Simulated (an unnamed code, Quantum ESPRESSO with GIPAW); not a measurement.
# From a field gradient to a quadrupolar line: 63Cu in NbCu3Te4

A plane-wave PAW calculation (PBEsol, the unnamed code) gives this electric field gradient, in 10²¹ V/m² and Cartesian axes, at one Cu site of NbCu3Te4 (atom 6; CuTe4; site symmetry -42m):

```
     -1.5651        0.0000        0.0000
      0.0000        0.7825        0.0000
      0.0000        0.0000        0.7825
```

63Cu has spin 3/2, Q = -0.22 barn and |γ|/2π = 11.2997 MHz/T. The cell is the P-43m form of a database entry, atoms relaxed, static and at 0 K, with no spin-orbit coupling beside its heavy atoms. 

**Task.** Find C_Q, η_Q and ν_Q, and the shift and width of the central transition under fast MAS at 16.4 T and 20 T.

1. The tensor is symmetric and traceless. Its eigenvalues, ordered by size, are V_xx = 0.7825, V_yy = 0.7825 and V_zz = -1.5651.

2. η_Q = (V_xx − V_yy)/V_zz = 0.000.

3. C_Q = eQV_zz/h. One unit of 10²¹ V/m² with one barn gives 24.18 MHz, so C_Q = 24.18 × −0.22 × −1.5651 = 8.326 MHz. A spectrum shows its size, not its sign.

4. ν_Q = 3C_Q/[2I(2I−1)] = 4.163 MHz in size, and P_Q = |C_Q|√(1 + η²/3) = 8.326 MHz.

5. The resonances lie at ν0 = 185.32 and 225.99 MHz, so ν_Q/ν0 is 0.022 at most and second order holds. The centre of gravity moves by δ_Q = −(3/40)(P_Q/ν0)² F × 10⁶ ppm, with F = [I(I+1) − 3/4]/[I²(2I−1)²] = 0.3333: -50.5 ppm at 16.4 T and -33.9 ppm at 20 T.

6. Summing the second-order term over orientations gives a full width of 108 ppm (20 kHz) and 72.7 ppm (16 kHz). In ppm both fall as 1/B²: (16.4/20)² = 0.672. The spinning rate must pass the static width for this shape to show cleanly.

The run (unnamed code, SCF and fields at the nuclei, PBEsol, NbCu3Te4, 8 atoms, k-mesh 8×8×8, cutoff 420 eV) took 16 s on 4 threads of AMD EPYC 7B13 (Zen 3), shared host.

[Banner, clock, file and message-heading lines were taken out of the pw.x and gipaw.x logs.]

[Logs are printed without paths, hosts, clocks, repeated set-up lines and the standing remarks that a program may print on its own settings, such as how far it seeks lower states.]

[Hosts, paths, dates, database ids (printed as entryN), source tags and the programs' standing remarks are cut or masked in the printed files.]

[This study's Quantum ESPRESSO runs used a patched development version (8.0dev).]
